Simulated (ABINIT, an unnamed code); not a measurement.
# Rb (Im-3m): phonons and their coupling to the electrons

How strong is the electron-phonon coupling in Rb (Im-3m)?

Program: ABINIT 10.8.3. Level of theory: DFT PBE, scalar-relativistic, plane waves, PseudoDojo norm-conserving pseudopotentials. Results are calculated unless marked as measured.

The database entry behind the starting cell lists a temperature near 78 K, so it need not match the best structure at ambient conditions.

### Step 1. Set-up

It takes space group Im-3m (No. 229, cubic). Conventional cell: a = 5.605 Å, b = 5.605 Å, c = 5.605 Å, α = 90.00°, β = 90.00°, γ = 90.00°. Rb has 8 Rb at 4.85 Å nearest.

### Step 2. A first look

A first run with smearing and empty bands tells whether the crystal has a gap, which decides between fixed occupations and smearing later on.

probe.abi reads:

```
# ground state
tolvrs 1.0d-08
prtden 1
prtwf 1

# basis, mesh and filling
ecut 20.0
ngkpt 4 4 4
nshiftk 1
shiftk 0.0 0.0 0.0
istwfk *1
occopt 7
tsmear 0.005
nband 10
nstep 100
diemac 9.0
prtebands 0
prtgsr 0

# cell and atoms
acell 9.172867403 9.172867403 9.172867403
rprim 
    -0.5773502692 0.5773502692 0.5773502692
    0.5773502692 -0.5773502692 0.5773502692
    0.5773502692 0.5773502692 -0.5773502692
ntypat 1
znucl 37
natom 1
typat 1
xred 
    0.0 0.0 0.0
pp_dirpath "./pseudo"
pseudos "Rb.upf"
```

The run is started by

```
> OMP_NUM_THREADS=1 mpirun -n 4 abinit probe.abi > probe.log
```

Numbers of over 12 decimals in the logs are rounded to 6 here.

probe.abo, the main output file:

```text
[banners, grids, parts of the stress and lines that vanish by symmetry left out]
- input  file    -> probe.abi
- output file    -> probe.abo
- root for input  files -> probei
[...]
Symmetries : space group Im -3 m (#229); Bravais cI (body-center cubic)
[...]
mpw =        2556          nfft =       64000          nkpt =           8
[...]
== DATASET  1 ==================================================================
[...]
cutoff_energies: {ecut:  20.0, pawecutdg:  -1.0, }
[...]
ETOT  1  -26.996333128454    -2.700E+01 1.921E-02 1.050E+00
 ETOT  2  -27.001362798302    -5.030E-03 2.540E-04 8.708E-02
 ETOT  3  -27.001368244005    -5.446E-06 2.945E-04 4.391E-03
 ETOT  4  -27.001368605673    -3.617E-07 1.074E-04 4.486E-04
 ETOT  5  -27.001368619429    -1.376E-08 9.594E-05 6.300E-05
 ETOT  6  -27.001368622848    -3.420E-09 6.191E-05 3.672E-07
 ETOT  7  -27.001368622873    -2.494E-11 6.530E-05 1.236E-08
 ETOT  8  -27.001368622873     9.592E-14 3.255E-05 5.945E-11
 At SCF step    8       vres2   =  5.94E-11 < tolvrs=  1.00E-08 =>converged.
[...]
sigma(1 1)=  1.60382152E-06  sigma(3 2)=  0.00000000E+00
  sigma(2 2)=  1.60382152E-06  sigma(3 1)=  0.00000000E+00
  sigma(3 3)=  1.60382152E-06  sigma(2 1)=  0.00000000E+00
[...]
convergence: {deltae:  9.592E-14, res2:  5.945E-11, residm:  3.255E-05, diffor: null, }
etotal    :  -2.70013686E+01
[...]
sigma(1 1)=  1.60382152E-06  sigma(3 2)=  0.00000000E+00
  sigma(2 2)=  1.60382152E-06  sigma(3 1)=  0.00000000E+00
  sigma(3 3)=  1.60382152E-06  sigma(2 1)=  0.00000000E+00
[...]
- sigma(1 1)=  4.71860583E-02  sigma(3 2)=  0.00000000E+00
- sigma(2 2)=  4.71860583E-02  sigma(3 1)=  0.00000000E+00
- sigma(3 3)=  4.71860583E-02  sigma(2 1)=  0.00000000E+00
[...]
fcart     -0.0000000000E+00 -0.0000000000E+00 -0.0000000000E+00
           strten      1.6038215222E-06  1.6038215222E-06  1.6038215222E-06
================================================================================

[key lines of the parts left out:]
pressure_GPa:  -4.7186E-02
```

Wall time 3.7 s (4 MPI ranks of AMD EPYC 7R43, shared host).

This step gave:

```
volume per atom   : 88.04 Å³
pressure          : -0.04719 GPa
gap on the k-mesh : 0 eV
```

No gap opens on this mesh, so smearing is kept; the printed pressure holds the stress of the finite basis too.

### Step 3. Relaxation

The harmonic expansion needs vanishing forces, and a free crystal bears no stress, so cell and atoms are brought to rest. Stress is more sensitive to the basis than forces are: the last 3 Ha under the cutoff are smoothed with ecutsm, and the cutoff is raised above that of the later runs.

relax.abi reads:

```
# relaxation
ionmov 2
optcell 2
dilatmx 1.08
ntime 40
tolmxf 1.0d-05
tolvrs 1.0d-14
prtwf 0
prtden 0
chksymtnons 0

# basis, mesh and filling
ecut 26.0
ecutsm 3.0
ngkpt 8 8 8
nshiftk 1
shiftk 0.0 0.0 0.0
istwfk *1
occopt 7
tsmear 0.01
nband 10
nstep 100
diemac 1000000.0
prtebands 0
prtgsr 0

# cell and atoms
acell 9.172867403 9.172867403 9.172867403
rprim 
    -0.5773502692 0.5773502692 0.5773502692
    0.5773502692 -0.5773502692 0.5773502692
    0.5773502692 0.5773502692 -0.5773502692
ntypat 1
znucl 37
natom 1
typat 1
xred 
    0.0 0.0 0.0
pp_dirpath "./pseudo"
pseudos "Rb.upf"
```

The run is started by

```
> OMP_NUM_THREADS=1 mpirun -n 4 abinit relax.abi > relax.log
```

relax.abo, the main output file:

```text
[banners, grids, parts of the stress and lines that vanish by symmetry left out]
- input  file    -> relax.abi
- output file    -> relax.abo
- root for input  files -> relaxi
[...]
Symmetries : space group Im -3 m (#229); Bravais cI (body-center cubic)
[...]
mpw =        4765          nfft =      110592          nkpt =          29
[...]
== DATASET  1 ==================================================================
[...]
cutoff_energies: {ecut:  26.0, pawecutdg:  -1.0, }
[...]
ETOT  1  -26.998483809338    -2.700E+01 2.563E-02 1.434E+00
 ETOT  2  -27.004065979604    -5.582E-03 6.557E-04 1.635E-01
 ETOT  3  -27.004078440950    -1.246E-05 3.957E-04 8.597E-03
 ETOT  4  -27.004079138351    -6.974E-07 9.974E-05 1.128E-03
 ETOT  5  -27.004079167553    -2.920E-08 2.144E-04 1.171E-04
[...]
At SCF step   11       vres2   =  9.62E-16 < tolvrs=  1.00E-14 =>converged.
[...]
sigma(1 1)= -3.80531021E-06  sigma(3 2)=  0.00000000E+00
  sigma(2 2)= -3.80531021E-06  sigma(3 1)=  0.00000000E+00
  sigma(3 3)= -3.80531021E-06  sigma(2 1)=  0.00000000E+00
[...]
convergence: {deltae: -1.744E-12, res2:  9.616E-16, residm:  5.193E-05, diffor: null, }
etotal    :  -2.70040792E+01
[...]
ETOT  1  -27.004079720054    -2.700E+01 3.059E-05 3.693E-03
[...]
At SCF step    9       vres2   =  1.90E-16 < tolvrs=  1.00E-14 =>converged.
[...]
sigma(1 1)= -3.76873542E-06  sigma(3 2)=  0.00000000E+00
  sigma(2 2)= -3.76873542E-06  sigma(3 1)=  0.00000000E+00
  sigma(3 3)= -3.76873542E-06  sigma(2 1)=  0.00000000E+00
[...]
convergence: {deltae: -7.105E-14, res2:  1.900E-16, residm:  1.014E-06, diffor: null, }
etotal    :  -2.70040799E+01
[...]
ETOT  1  -27.001426282197    -2.700E+01 1.434E-04 4.358E+01
[...]
At SCF step   11       vres2   =  4.38E-16 < tolvrs=  1.00E-14 =>converged.
[...]
sigma(1 1)= -1.35032303E-07  sigma(3 2)=  0.00000000E+00
  sigma(2 2)= -1.35032303E-07  sigma(3 1)=  0.00000000E+00
  sigma(3 3)= -1.35032303E-07  sigma(2 1)=  0.00000000E+00
[...]
convergence: {deltae: -1.538E-12, res2:  4.376E-16, residm:  3.071E-08, diffor: null, }
etotal    :  -2.70041218E+01
[...]
ETOT  1  -27.004118085410    -2.700E+01 1.898E-07 6.185E-02
[...]
ETOT  8  -27.004121826438    -1.272E-12 2.161E-08 6.000E-13
 ETOT  9  -27.004121826437     8.917E-13 8.678E-08 5.313E-15
 At SCF step    9       vres2   =  5.31E-15 < tolvrs=  1.00E-14 =>converged.
[...]
sigma(1 1)= -5.24528209E-09  sigma(3 2)=  0.00000000E+00
  sigma(2 2)= -5.24528209E-09  sigma(3 1)=  0.00000000E+00
  sigma(3 3)= -5.24528209E-09  sigma(2 1)=  0.00000000E+00
[...]
convergence: {deltae:  8.917E-13, res2:  5.313E-15, residm:  8.678E-08, diffor: null, }
etotal    :  -2.70041218E+01
[...]
At Broyd/MD step   4, gradients are converged :
[...]
sigma(1 1)= -5.24528209E-09  sigma(3 2)=  0.00000000E+00
  sigma(2 2)= -5.24528209E-09  sigma(3 1)=  0.00000000E+00
  sigma(3 3)= -5.24528209E-09  sigma(2 1)=  0.00000000E+00
[...]
- sigma(1 1)= -1.54321527E-04  sigma(3 2)=  0.00000000E+00
- sigma(2 2)= -1.54321527E-04  sigma(3 1)=  0.00000000E+00
- sigma(3 3)= -1.54321527E-04  sigma(2 1)=  0.00000000E+00
[...]
fcart     -0.0000000000E+00 -0.0000000000E+00 -0.0000000000E+00
           strten     -5.2452820861E-09 -5.2452820858E-09 -5.2452820861E-09
================================================================================

[key lines of the parts left out:]
pressure_GPa:   1.5432E-04
Total energy (etotal) [Ha]= -2.70041218264369E+01
```

The job ended after 47 s (4 MPI ranks; 3.1 min of CPU time).

Step by step:

```
step  energy less that of the first step (eV)  largest force (eV/Å)  volume (Å³)
   1                                   0.0000                0.0000        88.04
   2                                   0.0000                0.0000        88.07
   3                                  -0.0012                0.0000        91.34
   4                                  -0.0012                0.0000        91.46
```

| conventional cell, symmetrised | before | after | change |
| --- | --- | --- | --- |
| a (Å) | 5.605 | 5.677 | +1.3 % |
| b (Å) | 5.605 | 5.677 | +1.3 % |
| c (Å) | 5.605 | 5.677 | +1.3 % |
| volume (Å³/atom) | 88.04 | 91.46 | +3.9 % |

Final coordinates:

```cif
data_structure
_symmetry_space_group_name_H-M 'P 1'
_symmetry_Int_Tables_number 1
_cell_length_a 4.9161
_cell_length_b 4.9161
_cell_length_c 4.9161
_cell_angle_alpha 109.471
_cell_angle_beta 109.471
_cell_angle_gamma 109.471
_cell_volume 91.46
loop_
_atom_site_label
_atom_site_type_symbol
_atom_site_fract_x
_atom_site_fract_y
_atom_site_fract_z
_atom_site_occupancy
Rb1 Rb 0.00000 0.00000 0.00000 1
```

Read from the output:

```
volume per atom : 91.46 Å³
pressure        : 1.54e-4 GPa
```

The volume changes by +3.9 % in this run and stands +3.9 % from the first cell.

### Step 4. Self-consistent run for the response

First-order wavefunctions inherit every error of the ground state, hence the very tight tolvrs. Smearing stays on, as the first look found no gap above 0.3 eV.

gs.abi reads:

```
# ground state
tolvrs 1.0d-16
prtden 1
prtwf 1

# basis, mesh and filling
ecut 20.0
ngkpt 8 8 8
nshiftk 1
shiftk 0.0 0.0 0.0
istwfk *1
occopt 7
tsmear 0.01
nband 10
nstep 100
diemac 1000000.0
prtebands 0
prtgsr 0

# cell and atoms
acell 9.290120454 9.290120454 9.290120454
rprim 
    -0.5773502692 0.5773502692 0.5773502692
    0.5773502692 -0.5773502692 0.5773502692
    0.5773502692 0.5773502692 -0.5773502692
ntypat 1
znucl 37
natom 1
typat 1
xred 
    0.0 0.0 0.0
pp_dirpath "./pseudo"
pseudos "Rb.upf"
```

The run is started by

```
> OMP_NUM_THREADS=1 mpirun -n 4 abinit gs.abi > gs.log
```

gs.abo, the main output file:

```text
[banners, grids, parts of the stress and lines that vanish by symmetry left out]
- input  file    -> gs.abi
- output file    -> gs.abo
- root for input  files -> gsi
[...]
Symmetries : space group Im -3 m (#229); Bravais cI (body-center cubic)
[...]
mpw =        2659          nfft =       64000          nkpt =          29
[...]
== DATASET  1 ==================================================================
[...]
cutoff_energies: {ecut:  20.0, pawecutdg:  -1.0, }
[...]
ETOT  1  -26.998894716683    -2.700E+01 1.733E-02 1.099E+00
 ETOT  2  -27.003669823316    -4.775E-03 4.864E-04 7.991E-02
 ETOT  3  -27.003676047850    -6.225E-06 2.827E-04 4.871E-03
 ETOT  4  -27.003676287181    -2.393E-07 4.510E-05 8.161E-04
 ETOT  5  -27.003676314455    -2.727E-08 1.107E-05 9.973E-05
[...]
ETOT 11  -27.003676319558    -1.158E-12 3.481E-07 4.212E-16
 ETOT 12  -27.003676319559    -3.908E-13 1.516E-07 3.883E-18
 At SCF step   12       vres2   =  3.88E-18 < tolvrs=  1.00E-16 =>converged.
[...]
sigma(1 1)=  7.73213147E-06  sigma(3 2)=  0.00000000E+00
  sigma(2 2)=  7.73213147E-06  sigma(3 1)=  0.00000000E+00
  sigma(3 3)=  7.73213147E-06  sigma(2 1)=  0.00000000E+00
[...]
convergence: {deltae: -3.908E-13, res2:  3.883E-18, residm:  1.516E-07, diffor: null, }
etotal    :  -2.70036763E+01
[...]
sigma(1 1)=  7.73213147E-06  sigma(3 2)=  0.00000000E+00
  sigma(2 2)=  7.73213147E-06  sigma(3 1)=  0.00000000E+00
  sigma(3 3)=  7.73213147E-06  sigma(2 1)=  0.00000000E+00
[...]
- sigma(1 1)=  2.27487162E-01  sigma(3 2)=  0.00000000E+00
- sigma(2 2)=  2.27487162E-01  sigma(3 1)=  0.00000000E+00
- sigma(3 3)=  2.27487162E-01  sigma(2 1)=  0.00000000E+00
[...]
fcart     -0.0000000000E+00 -0.0000000000E+00 -0.0000000000E+00
           strten      7.7321314722E-06  7.7321314722E-06  7.7321314722E-06
================================================================================

[key lines of the parts left out:]
pressure_GPa:  -2.2749E-01
```

Elapsed: 9.3 s, on 4 MPI ranks.

Read from the output:

```yaml
pressure: -0.2275 GPa
```

The cell stands at -0.23 GPa: the relaxation ran with a smoothed and higher cutoff, and the difference is a stress of the finite basis.

[end of part 1 of 6]

[Host names and launcher messages were left out of these logs when they were recorded.]

[Logs are printed without paths, hosts, clocks, repeated set-up lines and the standing remarks that a program may print on its own settings, such as how far it seeks lower states.]

[Hosts, paths, dates, database ids (printed as entryN), source tags and the programs' standing remarks are cut or masked in the printed files.]
